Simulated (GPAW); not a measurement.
# Ni3S2 (R3m): the S K absorption edge, part 2 of 3

What does one-electron theory with a core hole give for the S K edge of Ni3S2 (R3m)?

GPAW 26.7.0; X-ray absorption from dipole matrix elements to empty bands, plane-wave PAW LDA.

So far. Step 2 (The field without a hole): The mesh shows no gap, so the system is treated as a metal and the core electron is put at the Fermi level (neutral cell).

### Step 4. Spectrum with XCH, S atom 4

The holes are 5.9 Å apart. In GPAW the data set carries the hole's charge, so charge=0 means a charged cell and charge=-1 a neutral one. The excited electron is kept in the cell, where it fills the lowest empty states and screens the hole. After the field has converged, empty bands are computed with the density fixed and the dipole matrix elements are summed.

The absorber has 1 Ni at 2.15 Å and 3 Ni at 2.16 Å (tetrahedral, site symmetry 3m).

xas.py

```python
import numpy as np
from ase import Atoms
from ase.parallel import parprint, paropen
from gpaw import GPAW, PW, FermiDirac, Mixer, MixerDif, setup_paths
from gpaw.test import gen
setup_paths.insert(0, '.')
gen('S', name='fch1s', xcname='LDA', corehole=(1, 0, 1), write_xml=True)
from gpaw.mpi import world
world.barrier()

atoms = Atoms('Ni9S6',
    cell=[[-5.09159906, -2.93963609, 0],
     [5.09159906, -2.93963609, 0],
     [1.69719969, 0.9798787, 6.90711611]],
    scaled_positions=[[0.489982, 0, 0.469946],
     [0.15664867, 0.33333333, 0.469946],
     [0.82331533, 0.66666667, 0.469946],
     [0.009231, 0, 0.027693],
     [0.67589767, 0.33333333, 0.027693],
     [0.34256433, 0.66666667, 0.027693],
     [0.894915, 0, 0.684745],
     [0.56158167, 0.33333333, 0.684745],
     [0.22824833, 0.66666667, 0.684745],
     [0.112832, 0, 0.338496],
     [0.77949867, 0.33333333, 0.338496],
     [0.44616533, 0.66666667, 0.338496],
     [0.618041, 0, 0.854123],
     [0.28470767, 0.33333333, 0.854123],
     [0.95137433, 0.66666667, 0.854123]],
    magmoms=[2.0, 2.0, 2.0, 2.0, 2.0, 2.0, 2.0, 2.0, 2.0, 0.0, 0.0, 0.0, 0.0, 0.0, 0.0],
    pbc=True)
atoms.calc = calc = GPAW(legacy_gpaw=True, mode=PW(430, force_complex_dtype=True), xc='LDA', setups={9: 'fch1s'},
    kpts={'size': (3, 3, 3), 'gamma': True}, occupations=FermiDirac(0.1),
    charge=-1, mixer=MixerDif(0.05, 8, 50), maxiter=150,
    convergence={'density': 0.0001, 'eigenstates': 1e-6}, txt='scf.txt')
energy = atoms.get_potential_energy() + calc.get_reference_energy()
ef = calc.get_fermi_level()
out = dict(energy=energy, fermi=ef, forces=atoms.get_forces().tolist(), magmoms=atoms.get_magnetic_moments().tolist())
parprint(f'all-electron energy {energy:.4f} eV, Fermi level {ef:.4f} eV')
ev = np.array([[calc.get_eigenvalues(k, s) for k in range(len(calc.get_ibz_k_points()))] for s in range(calc.get_number_of_spins())])
out['homo'], out['lumo'], out['counts'] = ev[ev < ef].max(), ev[ev > ef].min(), sorted(set((ev < ef).sum((0, 2)).tolist()))
out['filled'] = (ev[:, 0] < ef).sum(1).tolist()

from ase.units import Ha
from gpaw.xas import dipole_matrix_elements
nb = int(calc.get_number_of_electrons() / 2) + 171
top, nb = nb, nb + 8 + nb // 12
nscf = calc.fixed_density(kpts={'size': (4, 4, 3), 'gamma': True}, nbands=nb,
    convergence={'bands': top, 'eigenstates': 5e-3}, maxiter=60, txt='nscf.txt')
cell = atoms.cell.array
ops = [cell.T @ U.T @ np.linalg.inv(cell.T) for U in nscf.wfs.kd.symmetry.op_scc]
E = np.arange(-6, 34, 0.1)
fwhm = np.interp(E, [4, 25], [0.9, 3.5])
Y, X, zero, highest = 0, 0, 1e9, 1e9
for spin in range(nscf.get_number_of_spins()):
    wfs = nscf.wfs
    mine = wfs.bd.get_slice()  # this rank's bands
    A = dipole_matrix_elements(wfs.setups[9])
    eps = np.zeros((wfs.kd.nibzkpts, nb))
    d = np.zeros((3, A.shape[1], wfs.kd.nibzkpts, nb), complex)
    for kpt in wfs.kpt_u:
        if kpt.s == spin and 9 in kpt.P_ani:
            eps[kpt.k, mine] = kpt.eps_n * Ha
            d[:, :, kpt.k, mine] = (kpt.weight * wfs.nspins / 2) ** 0.5 * np.inner(A, kpt.P_ani[9])
    world.sum(eps)
    world.sum(d)
    T = np.einsum('amkn,bmkn->abkn', d, d.conj()).real
    T = sum(np.einsum('ai,ijkn,bj->abkn', R, T, R) for R in ops) / len(ops)
    empty = eps > ef
    zero, highest = min(zero, eps[empty].min()), min(highest, eps[:, top - 1].min())
    lines = [(eps, T, empty)] if spin == 0 else lines + [(eps, T, empty)]
for eps, T, empty in lines:
    f = np.einsum('aakn->akn', T).reshape(3, -1)
    x = eps.ravel() - zero
    w = np.interp(x, E, fwhm) / 2.35482
    g = np.exp(-0.5 * ((E[:, None] - x) / w) ** 2) / (w * (2 * np.pi) ** 0.5)
    Y = Y + (f * empty.ravel()) @ g.T
    X = X + (f * ~empty.ravel()) @ g.T
out.update(E=E.round(2).tolist(), xas=Y.tolist(), xes=X.tolist(), zero=zero, valid=highest - zero, nk=len(eps), nb=nb)
for i in range(0, len(E), 10):
    parprint(f'{E[i]:7.2f}', *(f'{v:10.3e}' for v in Y[:, i]))
import json
with paropen('out.json', 'w') as f:
    json.dump(out, f)
```

Started as:

```sh
OMP_NUM_THREADS=1 mpirun -n 4 gpaw python xas.py
```

Numbers of over 12 decimals in the logs are rounded to 6 here.

What it wrote:

```text
Input parameters:
  charge: -1
  convergence: {density: 0.0001,
                eigenstates: 1e-06}
  kpts: {gamma: True,
         size: (3, 3, 3)}
  maxiter: 150
  mixer: {backend: pulay,
          beta: 0.05,
          method: difference,
          nmaxold: 8,
          weight: 50}
  mode: {ecut: 430.0,
         force_complex_dtype: True,
         name: pw}
  occupations: {fixmagmom: False,
                name: fermi-dirac,
                width: 0.1}
  setups: {9: fch1s}

Initialize ...

[... PAW data sets ...]

Reference energy: -434167.836623  # eV

Spin-polarized calculation.
Initial magnetic moment: 18.000000

[... convergence settings ...]
Symmetries present (total): 1
  [... symmetry matrices ...]

27 k-points: 3 x 3 x 3 Monkhorst-Pack grid
14 k-points in the irreducible part of the Brillouin zone
       k-points in crystal coordinates                weights
   0:     0.00000000    0.00000000    0.00000000          1/27
   1:     0.00000000    0.00000000    0.33333333          2/27
   2:     0.00000000    0.33333333   -0.33333333          2/27
   3:     0.00000000    0.33333333    0.00000000          2/27
   4:     0.00000000    0.33333333    0.33333333          2/27
   5:     0.33333333   -0.33333333   -0.33333333          2/27
   6:     0.33333333   -0.33333333    0.00000000          2/27
   7:     0.33333333   -0.33333333    0.33333333          2/27
   8:     0.33333333    0.00000000   -0.33333333          2/27
   9:     0.33333333    0.00000000    0.00000000          2/27
          ...
  13:     0.33333333    0.33333333    0.33333333          2/27

Wave functions: Plane wave expansion
  Cutoff energy: 430.000 eV
  Number of coefficients (min, max): 4162, 4205
  Pulay-stress correction: 0.000000 eV/Ang^3 (de/decut=0.000000)
  Using FFTW library
  Wavefunction extrapolation:
    Improved wavefunction reuse through dual PAW basis

Occupation numbers: Fermi-Dirac:
  width: 0.1000  # eV

Eigensolver
   Davidson(niter=2)

Densities:
  Coarse grid: 30*30*35 grid
  Fine grid: 60*60*70 grid
  Total Charge: 0.000000

Density mixing:
  Method: difference
  Backend: pulay
  Linear mixing parameter: 0.05
  old densities: 8
  Width of damping distribution: 1.1
  Damping of long wavelength oscillations: 50

[... Hamiltonian set-up ...]
Number of atoms: 15
Number of atomic orbitals: 132
Number of bands in calculation: 124
Number of valence electrons: 181
Bands to converge: occupied

... initialized

Initializing position-dependent things.

Density initialized from atomic densities
Creating initial wave functions:
  124 bands from LCAO basis set

             S        S

         Ni     SNi      Ni

             Ni   S   Ni
                Ni
            S        S
                  Ni

            Ni       Ni

Atomic positions and initial magnetic moments

Positions:
   0 Ni    -1.697200   -0.979879    3.245972    ( 0.0000,  0.0000,  2.0000)
   1 Ni     1.697200   -0.979879    3.245972    ( 0.0000,  0.0000,  2.0000)
   2 Ni     0.000000   -3.919515    3.245972    ( 0.0000,  0.0000,  2.0000)
   3 Ni     0.000000    0.000000    0.191279    ( 0.0000,  0.0000,  2.0000)
   4 Ni    -1.697200   -2.939636    0.191279    ( 0.0000,  0.0000,  2.0000)
   5 Ni     1.697200   -2.939636    0.191279    ( 0.0000,  0.0000,  2.0000)
   6 Ni    -3.394399   -1.959757    4.729613    ( 0.0000,  0.0000,  2.0000)
[...]
12 S     -1.697200   -0.979879    5.899527    ( 0.0000,  0.0000,  0.0000)
  13 S      1.697200   -0.979879    5.899527    ( 0.0000,  0.0000,  0.0000)
  14 S      0.000000   -3.919515    5.899527    ( 0.0000,  0.0000,  0.0000)

Unit cell:
           periodic     x           y           z      points  spacing
  1. axis:    yes   -5.091599   -2.939636    0.000000    30     0.1648
  2. axis:    yes    5.091599   -2.939636    0.000000    30     0.1697
[...]
iter:  17  -135.138906c  -6.37c -3.63    -0.1156
iter:  18  -135.138805c  -6.31c -3.66    -0.1154
iter:  19  -135.138857c  -6.31c -3.73    -0.1155
iter:  20  -135.138859c  -6.52c -4.03c   -0.1156

Converged after 20 iterations.

Dipole moment: (-7.512938, -4.337606, -7.689525) |e|*Ang

Total magnetic moment: (0.000000, 0.000000, -0.115573)
Local magnetic moments:
   0 Ni ( 0.000000,  0.000000, -0.014811)
   1 Ni ( 0.000000,  0.000000, -0.014841)
   2 Ni ( 0.000000,  0.000000, -0.014839)
   3 Ni ( 0.000000,  0.000000, -0.014713)
   4 Ni ( 0.000000,  0.000000,  0.001315)
   5 Ni ( 0.000000,  0.000000,  0.001318)
   6 Ni ( 0.000000,  0.000000, -0.005099)
   7 Ni ( 0.000000,  0.000000, -0.004547)
   8 Ni ( 0.000000,  0.000000, -0.004546)
   9 S  ( 0.000000,  0.000000, -0.051545)
  10 S  ( 0.000000,  0.000000, -0.001788)
  11 S  ( 0.000000,  0.000000, -0.001788)
  12 S  ( 0.000000,  0.000000,  0.000064)
  13 S  ( 0.000000,  0.000000, -0.000243)
  14 S  ( 0.000000,  0.000000, -0.000243)

Energy contributions relative to reference atoms: (reference = -434167.836623)

Kinetic:       +106.583429
Potential:      -81.301542
External:        +0.000000
XC:            -160.474253
Entropy (-ST):   -0.432573
Local:           +0.269793
SIC:             +0.000000
--------------------------
Free energy:   -135.355145
Extrapolated:  -135.138859

Spin contamination: 0.371727 electrons
Showing only first 2 kpts
                      Up                     Down
 Kpt  Band  Eigenvalues  Occupancy  Eigenvalues  Occupancy
  0    88      7.36936    0.89643      7.36552    0.89994
  0    89      7.42392    0.83377      7.40552    0.85773
  0    90      7.66292    0.31489      7.65418    0.33405
  0    91      7.67745    0.28441      7.66788    0.30429

  1    88      7.35667    0.90764      7.34956    0.91343
  1    89      7.37285    0.89315      7.36781    0.89786
  1    90      7.55885    0.56545      7.53847    0.61470
  1    91      7.65302    0.33662      7.64345    0.35831

Fermi level: 7.58518

No gap
No difference between direct/indirect transitions

Forces in eV/Ang:
  0 Ni   -0.61505   -0.35512    0.41277
  1 Ni    0.61719   -0.34486    0.41055
  2 Ni    0.00995    0.70702    0.41042
  3 Ni    0.00367    0.00205   -0.79337
  4 Ni   -0.00686    0.00386   -0.10325
  5 Ni   -0.00001   -0.00800   -0.10326
  6 Ni    0.22458    0.12946    0.41458
[...]
12 S     0.04364    0.02527   -0.04699
 13 S    -0.06452    0.07769   -0.05598
 14 S     0.03495   -0.09466   -0.05600
Scalar-relativistic atomic LDA calculation for S (Sulfur, Z=16)
Core hole in 1s state (1s occupation: 1.0)
450 radial gridpoints.
|------------------------------------------------|
|------------------------------------------------|
[... the atom generator's iteration count ...]

Energy contributions:
-------------------------
Kinetic:     +307.027779
XC:           -20.036781
Potential:   -593.463960
-------------------------
Total:       -306.472962

state      eigenvalue         ekin         rmax
-----------------------------------------------
1s^1.0 :   -94.587655   125.271961        0.063
2s^2.0 :    -9.346963    20.537295        0.374
2p^6.0 :    -7.528664    20.376522        0.303
3s^2.0 :    -1.141348     3.532854        1.290
3p^4.0 :    -0.722112     2.839097        1.384
-----------------------------------------------
(units: Bohr and Hartree)

Generating PAW setup
Kinetic energy of the core from tauc = 289.375410
Cutoffs:
rc(s)=1.840
rc(p)=1.850
rc(d)=1.700
rc(vbar)=1.720
rc(comp)=1.430
rc(nct)=1.850

Kinetic energy of the core states: 288.605682
Charge: 1.0
Core electrons: 9.0
Valence electrons: 6.0
Pseudo-core charge: 0.024693
Shape function alpha=4.890
Pseudo-electron charge 6.344591
state    eigenvalue         norm
--------------------------------
3s(2) :    -1.141348     1.235204
*s    :    -0.141348
3p(4) :    -0.722112     0.962372
*p    :     0.277888
*d    :     0.000000
--------------------------------

Diagonalizing with gridspacing h=0.050

state   all-electron     PAW
-------------------------------
3s:      -1.141348    -1.142157
3p:      -0.722112    -0.722797
*d:                   -0.153507
*f:                   -0.016109
-------------------------------
all-electron energy -434302.9755 eV, Fermi level 7.5852 eV
  -6.00  8.565e-61  6.020e-61  4.507e-61
  -5.00  2.226e-44  1.653e-44  1.245e-44
  -4.00  6.573e-31  5.162e-31  3.954e-31
  -3.00  2.285e-20  1.891e-20  1.478e-20
  -2.00  9.869e-13  8.576e-13  6.680e-13
  -1.00  5.872e-08  5.393e-08  3.870e-08
  -0.00  7.063e-06  6.959e-06  3.745e-06
[...]
31.00  3.272e-06  3.269e-06  2.924e-06
  32.00  3.168e-06  3.167e-06  2.875e-06
  33.00  3.302e-06  3.281e-06  3.319e-06
```

Run time: 6 min. Hardware: 4 MPI ranks of Intel Xeon Platinum 8375C at 2.90GHz (Ice Lake), shared host; peak memory 0.96 GiB.

The S K spectrum, S atom 4, excited-electron core hole (neutral cell) (energy from the lowest empty level; intensity scaled to a mean of 1 over the first 20 eV; polarised curves are means over the symmetry-equivalent atoms):

| E (eV) | isotropic | ε ⊥ c | ε ∥ c |
| --- | --- | --- | --- |
| -2.00 | 0.00 | 0.00 | 0.00 |
| -1.25 | 0.00 | 0.00 | 0.00 |
| -0.50 | 0.21 | 0.24 | 0.15 |
| 0.25 | 1.57 | 1.91 | 0.89 |
| 1.00 | 1.05 | 1.41 | 0.34 |
| 1.75 | 0.31 | 0.25 | 0.44 |
| 2.50 | 0.76 | 0.38 | 1.51 |
| 3.25 | 0.65 | 0.51 | 0.93 |
| 4.00 | 0.71 | 0.29 | 1.53 |
| 4.75 | 0.87 | 0.54 | 1.55 |
| 5.50 | 1.08 | 0.86 | 1.53 |
| 6.25 | 1.57 | 1.49 | 1.73 |
| 7.00 | 1.67 | 1.86 | 1.27 |
| 7.75 | 1.49 | 1.73 | 1.03 |
| 8.50 | 1.23 | 1.41 | 0.87 |
| 9.25 | 0.96 | 1.11 | 0.65 |
| 10.00 | 0.79 | 0.93 | 0.52 |
| 10.75 | 0.77 | 0.84 | 0.62 |
| 11.50 | 0.77 | 0.78 | 0.73 |
| 12.25 | 0.77 | 0.74 | 0.82 |
| 13.00 | 0.82 | 0.74 | 0.96 |
| 13.75 | 0.91 | 0.81 | 1.10 |
| 14.50 | 0.96 | 0.87 | 1.16 |
| 15.25 | 1.01 | 0.93 | 1.17 |
| 16.00 | 1.09 | 1.06 | 1.14 |
| 16.75 | 1.16 | 1.20 | 1.09 |
| 17.50 | 1.15 | 1.22 | 1.03 |
| 18.25 | 1.06 | 1.11 | 0.95 |
| 19.00 | 0.96 | 0.99 | 0.91 |
| 19.75 | 0.92 | 0.94 | 0.89 |
| 20.50 | 0.91 | 0.94 | 0.86 |
| 21.25 | 0.91 | 0.95 | 0.81 |
| 22.00 | 0.89 | 0.94 | 0.78 |
| 22.75 | 0.86 | 0.90 | 0.78 |
| 23.50 | 0.84 | 0.84 | 0.83 |
| 24.25 | 0.83 | 0.78 | 0.92 |
| 25.00 | 0.84 | 0.74 | 1.02 |
| 25.75 | 0.86 | 0.73 | 1.12 |
| 26.50 | 0.88 | 0.73 | 1.19 |
| 27.25 | 0.89 | 0.74 | 1.19 |
| 28.00 | 0.86 | 0.74 | 1.10 |
| 28.75 | 0.80 | 0.72 | 0.96 |
| 29.50 | 0.72 | 0.69 | 0.78 |
| 30.25 | 0.64 | 0.65 | 0.64 |
| 31.00 | 0.59 | 0.61 | 0.55 |
| 31.75 | 0.57 | 0.59 | 0.53 |

Main maxima below 24 eV (height): 0.5 eV (1.73), 2.7 eV (0.80), 6.8 eV (1.67) and 17.1 eV (1.17). A K edge sees empty p states; the first features are S p mixed into the empty d states of the Ni neighbours, and the broad ones above probably into the cations' higher empty bands.

The total-energy difference is 2457.40 eV. The functional leaves an error in such absolute values: in the free atom LDA prices this hole 9.1 eV below PBE (computed apart), and PBE is itself good to a few eV.

[end of part 2 of 3]

[Banner, clock and machine lines of the logs are left out without a mark of their own.]

[Logs are printed without paths, hosts, clocks, repeated set-up lines and the standing remarks that a program may print on its own settings, such as how far it seeks lower states.]

[Hosts, paths, dates, database ids (printed as entryN), source tags and the programs' standing remarks are cut or masked in the printed files.]

[Lists of maxima count a maximum above −3 eV only where it reaches 4 % of the highest in the window and stands out from its surroundings by 2 % of it (1.5 % where it reaches 55 %); shoulders and weaker maxima are passed over, and of the rest the first, up to two pre-edge ones and the few strongest are named.]
